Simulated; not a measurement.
**Cost against accuracy in the optics of BaS**

Settings are changed, step by step, from a base run on BaS.

Method: DFT, PBE, plane-wave PAW, default files, scalar-relativistic, independent-particle optical response without local fields.

In doubt: masses and optical values from hybrid runs of this build are listed as unsure, which bears on optical spectra.

## (1) Set-up

The structure is cubic, space group Fm-3m (No. 225). The conventional cell has a = 6.388 Å, b = 6.388 Å, c = 6.388 Å, α = 90.00°, β = 90.00°, γ = 90.00°. Nearest to Ba lie 6 S at 3.19 Å. Nearest to S lie 6 Ba at 3.19 Å. Farther neighbours and most contacts between anions are not listed.

## (2) Spectrum

With the density converged, the vertical transitions are summed over the zone.

File input.yaml:

```yaml
crystal:
  lattice:
    - [0.0, 3.19375, 3.19375]
    - [3.19375, 0.0, 3.19375]
    - [3.19375, 3.19375, 0.0]
  atoms:
    - { symbol: Ba, position: [0.0, 0.0, 0.0] }
    - { symbol: S, position: [0.5, 0.5, 0.5] }
kpoints:
  mp_grid: { grid: [6, 6, 6] }
scf:
  occupations: { method: fixed }
hamiltonian:
  xc: pbe
  pseudopotentials: { kind: paw }
output:
  optics:
    e_range: [0, 20]
    de: 0.05
    sigma: 0.1
    nscf_kmesh: { grid: [8, 8, 8] }
    bands: { spectra_wanted_up_to: 20 }
```

Run with:

```bash
$ dft run input.yaml --threads 4 --pin off --max-ram 8192MiB --backend cpu --events-out ev --progress --plain --runs-dir out
```

Numbers of over 12 decimals in the logs are rounded to 6 here.

What it wrote:

```text
[...]
Crystal: 2 atoms, lattice volume = 65.153 Å³
Basis set: ecut = 420 eV, 1243 PW (Γ)
Bands: 12, of which v1, the nominal top of the filled ones, is band 8 counted from 1 (7 counted from 0)
[...]
Space group: Fm-3m (ITA 225), of the structure as read, at distance tolerance 4.0e-5 Å
k-points: 16 of 216
[...]
preconditioner: auto → none  [insulator: Δε(μ)=2.178 eV  Ē_g=11.940 eV  n_scr=14 (ndim 8)  ℏωp=17.2 eV  f_vac=0.000  ε∞_Penn≈3.1]
[...]
SCF 1 converged in 8 iterations: F = -6855.860812 eV  dr2 = 3.38e-12
[...]
SCF converged after 8 iterations
Free energy (F): -6855.860812 eV
[...]
Fermi energy:    5.790555 eV
[...]
(head of the table of spectra)
# eps_inf(xx yy zz) = 5.222760 5.222760 5.222760
# eps_inf_bands = all
# eps_inf_summed_bands(xx yy zz) = 5.210168 5.210168 5.210168
# eps_inf_completed(xx yy zz) = 5.222760 5.222760 5.222760
# k_sum = mesh_cells
# eps2_relative_error = 0.0036
# eps_inf_relative_error = 0.0037
# f_sum_n_eff(xx yy zz) = 14.821338 14.821338 14.821338 of n_electrons = 16.000000
# f_sum_n_eff_momentum_only(xx yy zz) = 15.186424 15.186424 15.186424
# n_bands = 35
# n_bands_set_by = photon_energy
# valid_up_to_ev = 21.176112
# evaluated_top_ev = 50.400000
# all_electron_strengths = true
# band_completion = completed
# lanczos_steps = 8
# wanted_up_to_ev = 20.000000
# change_inside_cells = 0.0002 (estimated)
```

Elapsed: 4.3 s, on 4 threads of AMD EPYC 9R14 (Zen 4), shared host; peak memory 0.7 GiB.

This step gave:

| Quantity | Value |
| --- | --- |
| electronic dielectric constant ε∞, mean over x, y and z (by symmetry where fewer were run) | 5.223 |
| absorption onset, first axis (α over 10⁴ cm⁻¹, or the direct gap if that lies higher) | 2.311 eV |
| main peak of Im epsilon, first axis | 6.630 eV |
| photocurrent from vertical transitions in a film 500 nm thick on a perfect mirror (two passes), AM1.5G, no front reflection, all carriers collected | 8.683 mA/cm² |
| least direct gap on the mesh | 2.311 eV |
| bands summed | 35 |
| spectra valid up to | 21.18 eV |
| program's estimate of the k-sum error in Im epsilon | 0.36 % |
| electrons in the f-sum | 14.82 |

The Im ε, any direction has structure finer than the step of the table below, so its rows give means over 1 eV, whole bins alone (the curve runs from 0 to 20 eV). Peaks (eV: height): 5.8: 7.88, 6.7: 8.60, 7.5: 6.03, 17.6: 3.11.

Im ε, any direction against photon energy; means over each step:

| photon energy (eV) | Im ε, any direction |
| --- | --- |
| 1 | 0 |
| 2 | 0.191 |
| 3 | 1.96 |
| 4 | 3.11 |
| 5 | 5.00 |
| 6 | 7.30 |
| 7 | 6.69 |
| 8 | 3.83 |
| 9 | 2.27 |
| 10 | 1.30 |
| 11 | 0.555 |
| 12 | 0.707 |
| 13 | 1.37 |
| 14 | 1.78 |
| 15 | 2.06 |
| 16 | 1.82 |
| 17 | 2.33 |
| 18 | 2.38 |
| 19 | 1.24 |

## (3) Base functional on a coarse mesh, 6×6×6

A hybrid is affordable only on a coarse mesh and without interpolation, so the base functional is run as a yardstick in that way too.

input.yaml, the sections that differ from step 2:

```yaml
kpoints:
  mp_grid: { grid: [5, 5, 5] }
scf:
  occupations: { method: fixed }
  n_extra_bands: 12
output:
  optics:
    e_range: [0, 12]
    de: 0.05
    sigma: 0.2
    nscf_kmesh: { grid: [6, 6, 6] }
    kdotp_interpolation: "off"
    bands: scf
# crystal, hamiltonian: as in step 2
```

What it wrote:

```text
[...]
Crystal: 2 atoms, lattice volume = 65.153 Å³
Basis set: ecut = 420 eV, 1243 PW (Γ)
Bands: 20, of which v1, the nominal top of the filled ones, is band 8 counted from 1 (7 counted from 0)
[...]
k-points: 10 of 125
[...]
SCF 1 converged in 14 iterations: F = -6855.860227 eV  dr2 = 2.65e-13
[...]
SCF converged after 14 iterations
Free energy (F): -6855.860227 eV
[...]
Fermi energy:    5.791462 eV
[...]
(head of the table of spectra)
# eps_inf(xx yy zz) = 5.000172 5.000172 5.000172
# eps_inf_bands = summed_by_request
# eps_inf_summed_bands(xx yy zz) = 5.000172 5.000172 5.000172
# k_sum = mesh_points (output.optics.kdotp_interpolation: off)
# eps_inf_relative_error = 0.0315
# f_sum_n_eff(xx yy zz) = 11.740329 11.740329 11.740329 of n_electrons = 16.000000
# f_sum_n_eff_momentum_only(xx yy zz) = 11.642851 11.642851 11.642851
# n_bands = 20
# valid_up_to_ev = 9.507348
# loss_band_truncation_warned_of = loss_summed_bands_xx loss_summed_bands_yy loss_summed_bands_zz
# evaluated_top_ev = 37.050000
# all_electron_strengths = true
```

Wall time 1.2 s (4 threads); peak memory 0.35 GiB; 3.4 s of CPU time.

Numbers from this step:

| Quantity | Value |
| --- | --- |
| electronic dielectric constant ε∞, mean over x, y and z (by symmetry where fewer were run) | 5.000 |
| least direct gap on the mesh | 2.310 eV |
| bands summed | 20 |
| spectra valid up to | 9.507 eV |
| electrons in the f-sum | 11.74 |

The sum runs over mesh points 0.28 Å⁻¹ apart with no interpolation, so peaks are partly noise of the mesh and static values carry its error.

The runs together. The Im ε by photon energy; read off at these points:

| photon energy (eV) | base run | base functional on a coarse mesh, 6×6×6 |
| --- | --- | --- |
| 1.0 | 0 | 0 |
| 2.0 | 0 | 0.0877 |
| 3.0 | 2.02 | 1.33 |
| 4.0 | 3.38 | 2.34 |
| 5.0 | 5.02 | 6.33 |
| 5.8 | 7.84 | 9.42 |
| 6.0 | 7.56 | 7.72 |
| 6.6 | 8.58 | 8.95 |
| 7.0 | 6.47 | 7.07 |
| 7.5 | 6.03 | 4.87 |
| 8.0 | 3.55 | 4.25 |
| 9.0 | 1.93 | 2.08 |
| 10.0 | 1.23 | - |
| 11.0 | 0.531 | - |
| 12.0 | 0.436 | - |
| 13.0 | 1.35 | - |
| 14.0 | 1.72 | - |
| 15.0 | 2.06 | - |
| 16.0 | 1.78 | - |
| 17.0 | 2.21 | - |
| 17.6 | 3.08 | - |
| 18.0 | 2.25 | - |
| 19.0 | 1.14 | - |
| 20.0 | 0.867 | - |

ε∞ goes from 5.22 to 5.00 and the least direct gap stays at 2.31 eV, in 28 % of the base run's time. The lines are 0.2 eV wide here and 0.1 eV there, which moves peaks by itself. This run lacks the estimate for the higher bands; the summed bands alone gave 5.21 in the other.

## (4) Hybrid HSE06

With a share of exact exchange the empty bands move up; the electron-hole attraction is still left out at this level.

This step: DFT, HSE06, plane-wave PAW, default files, scalar-relativistic, independent-particle optical response without local fields.

input.yaml: that of step 3 with these lines changed.

```diff
@@ -14,3 +14,3 @@
 hamiltonian:
-  xc: pbe
+  xc: hse06
   pseudopotentials: { kind: paw }
@@ -22,3 +22,2 @@
     nscf_kmesh: { grid: [6, 6, 6] }
-    kdotp_interpolation: "off"
     bands: scf
```

What it wrote:

```text
[...]
Crystal: 2 atoms, lattice volume = 65.153 Å³
Basis set: ecut = 420 eV, 1243 PW (Γ)
Bands: 20, of which v1, the nominal top of the filled ones, is band 8 counted from 1 (7 counted from 0)
[...]
k-points: 10 of 125
[...]
SCF 3 converged in 5 iterations: F = -6861.469016 eV  dr2 = 3.36e-12
[...]
SCF 4 converged in 2 iterations: F = -6861.469016 eV  dr2 = 1.04e-12
[...]
Free energy (F): -6861.469016 eV
[...]
Fermi energy:    5.142920 eV
[...]
(head of the table of spectra)
# eps_inf(xx yy zz) = 4.128802 4.128802 4.128802
# eps_inf_bands = summed_by_request
# eps_inf_summed_bands(xx yy zz) = 4.128802 4.128802 4.128802
# k_sum = mesh_points (a hybrid's exchange is known at the k-points alone)
# f_sum_n_eff(xx yy zz) = 13.677411 13.677411 13.677411 of n_electrons = 16.000000
# f_sum_n_eff_momentum_only(xx yy zz) = 10.765534 10.765534 10.765534
# n_bands = 20
# valid_up_to_ev = 9.837219
[...]
# evaluated_top_ev = 41.600000
# all_electron_strengths = true
```

Elapsed: 2.5 min, on 4 threads; peak memory 1.4 GiB.

This step gave:

```
electronic dielectric constant ε∞, mean over x, y and z (by symmetry where fewer were run) : 4.129
least direct gap on the mesh                                                               : 3.242 eV
spectra valid up to                                                                        : 9.837 eV
electrons in the f-sum                                                                     : 13.68
```

The sum runs over mesh points 0.28 Å⁻¹ apart with no interpolation, so peaks are partly noise of the mesh and static values carry its error.

The runs together. Table of Im ε by photon energy; read off at these points:

| photon energy (eV) | yardstick | hybrid HSE06 |
| --- | --- | --- |
| 1.750 | 3.8e-4 | 0 |
| 2.000 | 0.0877 | 0 |
| 2.250 | 0.911 | 0 |
| 2.500 | 1.23 | 0 |
| 2.750 | 1.25 | 0.00164 |
| 3.000 | 1.33 | 0.161 |
| 3.200 | 3.26 | 0.685 |
| 3.250 | 3.24 | 0.744 |
| 3.500 | 2.22 | 1.01 |
| 3.750 | 3.69 | 0.720 |
| 4.000 | 2.34 | 1.26 |
| 4.250 | 3.19 | 2.59 |
| 4.500 | 3.33 | 1.83 |
| 4.750 | 3.21 | 3.10 |
| 5.000 | 6.33 | 2.00 |
| 5.150 | 9.10 | 2.05 |
| 5.250 | 8.35 | 2.67 |
| 5.500 | 3.39 | 2.79 |
| 5.750 | 8.21 | 2.46 |
| 5.850 | 9.96 | 3.01 |
| 6.000 | 7.72 | 4.21 |
| 6.250 | 6.33 | 8.07 |
| 6.500 | 8.92 | 3.94 |
| 6.550 | 9.15 | 3.23 |
| 6.750 | 7.23 | 3.99 |
| 7.000 | 7.07 | 8.94 |
| 7.250 | 5.63 | 4.73 |
| 7.500 | 4.87 | 6.00 |
| 7.750 | 3.99 | 8.39 |
| 8.000 | 4.25 | 5.83 |
| 8.250 | 3.02 | 6.14 |
| 8.500 | 2.94 | 4.93 |
| 8.750 | 2.23 | 4.18 |
| 9.000 | 2.08 | 3.78 |
| 9.250 | 2.03 | 4.05 |
| 9.500 | 1.89 | 3.01 |

Against “base functional on a coarse mesh, 6×6×6”: ε∞ goes from 5.00 to 4.13 and the least direct gap goes from 2.31 to 3.24 eV, at 127 times that run's time.

## (5) Functional LDA

Another local or semilocal functional on the same cell shows how much of the result is the choice of functional.

This step: DFT, LDA, plane-wave PAW, default files, scalar-relativistic, independent-particle optical response without local fields.

File input.yaml:

```yaml
crystal:
  lattice:
    - [0.0, 3.19375, 3.19375]
    - [3.19375, 0.0, 3.19375]
    - [3.19375, 3.19375, 0.0]
  atoms:
    - { symbol: Ba, position: [0.0, 0.0, 0.0] }
    - { symbol: S, position: [0.5, 0.5, 0.5] }
kpoints:
  mp_grid: { grid: [6, 6, 6] }
scf:
  occupations: { method: fixed }
hamiltonian:
  xc: lda
  pseudopotentials: { kind: paw }
output:
  optics:
    e_range: [0, 20]
    de: 0.05
    sigma: 0.1
    nscf_kmesh: { grid: [8, 8, 8] }
    bands: { spectra_wanted_up_to: 20 }
```

What it wrote:

```text
[...]
Crystal: 2 atoms, lattice volume = 65.153 Å³
Basis set: ecut = 420 eV, 1243 PW (Γ)
Bands: 12, of which v1, the nominal top of the filled ones, is band 8 counted from 1 (7 counted from 0)
[...]
k-points: 16 of 216
[...]
SCF 1 converged in 8 iterations: F = -6653.430380 eV  dr2 = 2.84e-12
[...]
SCF converged after 8 iterations
Free energy (F): -6653.430380 eV
[...]
Fermi energy:    5.534354 eV
[...]
(head of the table of spectra)
# eps_inf(xx yy zz) = 5.534491 5.534491 5.534491
# eps_inf_bands = all
# eps_inf_summed_bands(xx yy zz) = 5.521590 5.521590 5.521590
# eps_inf_completed(xx yy zz) = 5.534491 5.534491 5.534491
# k_sum = mesh_cells
# eps2_relative_error = 0.0028
# eps_inf_relative_error = 0.0037
# f_sum_n_eff(xx yy zz) = 14.795037 14.795037 14.795037 of n_electrons = 16.000000
# f_sum_n_eff_momentum_only(xx yy zz) = 15.215819 15.215819 15.215819
# n_bands = 35
# n_bands_set_by = photon_energy
# valid_up_to_ev = 20.978658
# evaluated_top_ev = 50.300000
# all_electron_strengths = true
# band_completion = completed
# lanczos_steps = 9
# wanted_up_to_ev = 20.000000
# change_inside_cells = 0.0002 (estimated)
```

The job ended after 4.4 s (4 threads; peak memory 0.71 GiB; 16 s of CPU time).

This step gave:

- electronic dielectric constant ε∞, mean over x, y and z (by symmetry where fewer were run): 5.534
- absorption onset, first axis (α over 10⁴ cm⁻¹, or the direct gap if that lies higher): 2.116 eV
- main peak of Im epsilon, first axis: 6.521 eV
- photocurrent from vertical transitions in a film 500 nm thick on a perfect mirror (two passes), AM1.5G, no front reflection, all carriers collected: 12.04 mA/cm²
- least direct gap on the mesh: 2.116 eV
- bands summed: 35
- spectra valid up to: 20.98 eV
- program's estimate of the k-sum error in Im epsilon: 0.28 %
- electrons in the f-sum: 14.80

The Im ε has structure finer than the step of the table below, so its rows give means over 0.5 eV, whole bins alone (the curve runs from 0 to 20 eV). Peaks (eV: height): base run 5.85: 7.88, 6.65: 8.60, 7.50: 6.03, 17.55: 3.11; functional LDA 5.70: 7.92, 6.50: 8.62, 7.40: 6.09, 17.40: 3.06.

The runs together. Table of Im ε by photon energy; means over each step:

| photon energy (eV) | base run | functional LDA |
| --- | --- | --- |
| 1.5 | 0 | 0 |
| 2.0 | 0.00991 | 0.272 |
| 2.5 | 1.18 | 1.84 |
| 3.0 | 2.01 | 2.29 |
| 3.5 | 2.31 | 2.90 |
| 4.0 | 3.24 | 3.80 |
| 4.5 | 3.71 | 4.17 |
| 5.0 | 4.96 | 5.61 |
| 5.5 | 6.64 | 7.25 |
| 6.0 | 7.63 | 7.37 |
| 6.5 | 7.62 | 7.81 |
| 7.0 | 6.49 | 5.96 |
| 7.5 | 5.45 | 5.36 |
| 8.0 | 3.62 | 3.66 |
| 8.5 | 2.50 | 2.45 |
| 9.0 | 2.17 | 2.16 |
| 9.5 | 2.04 | 1.78 |
| 10.0 | 1.26 | 1.19 |
| 10.5 | 0.830 | 0.735 |
| 11.0 | 0.533 | 0.474 |
| 11.5 | 0.432 | 0.386 |
| 12.0 | 0.508 | 0.656 |
| 12.5 | 1.51 | 1.53 |
| 13.0 | 1.32 | 1.25 |
| 13.5 | 1.36 | 1.48 |
| 14.0 | 1.73 | 1.80 |
| 14.5 | 2.13 | 2.19 |
| 15.0 | 2.07 | 2.08 |
| 15.5 | 1.90 | 1.90 |
| 16.0 | 1.77 | 1.82 |
| 16.5 | 2.03 | 2.09 |
| 17.0 | 2.21 | 2.24 |
| 17.5 | 2.90 | 2.87 |
| 18.0 | 2.30 | 2.01 |
| 18.5 | 1.82 | 1.69 |
| 19.0 | 1.19 | 1.07 |
| 19.5 | 0.825 | 0.845 |

ε∞ goes from 5.22 to 5.53, the least direct gap goes from 2.31 to 2.12 eV, the onset goes from 2.31 to 2.12 eV and the main peak goes from 6.63 to 6.52 eV, at about the same cost.

[end of part 1 of 2]

[Logs are printed without paths, hosts, clocks, repeated set-up lines and the standing remarks that a program may print on its own settings, such as how far it seeks lower states.]

[Hosts, paths, dates, database ids (printed as entryN), source tags and the programs' standing remarks are cut or masked in the printed files.]
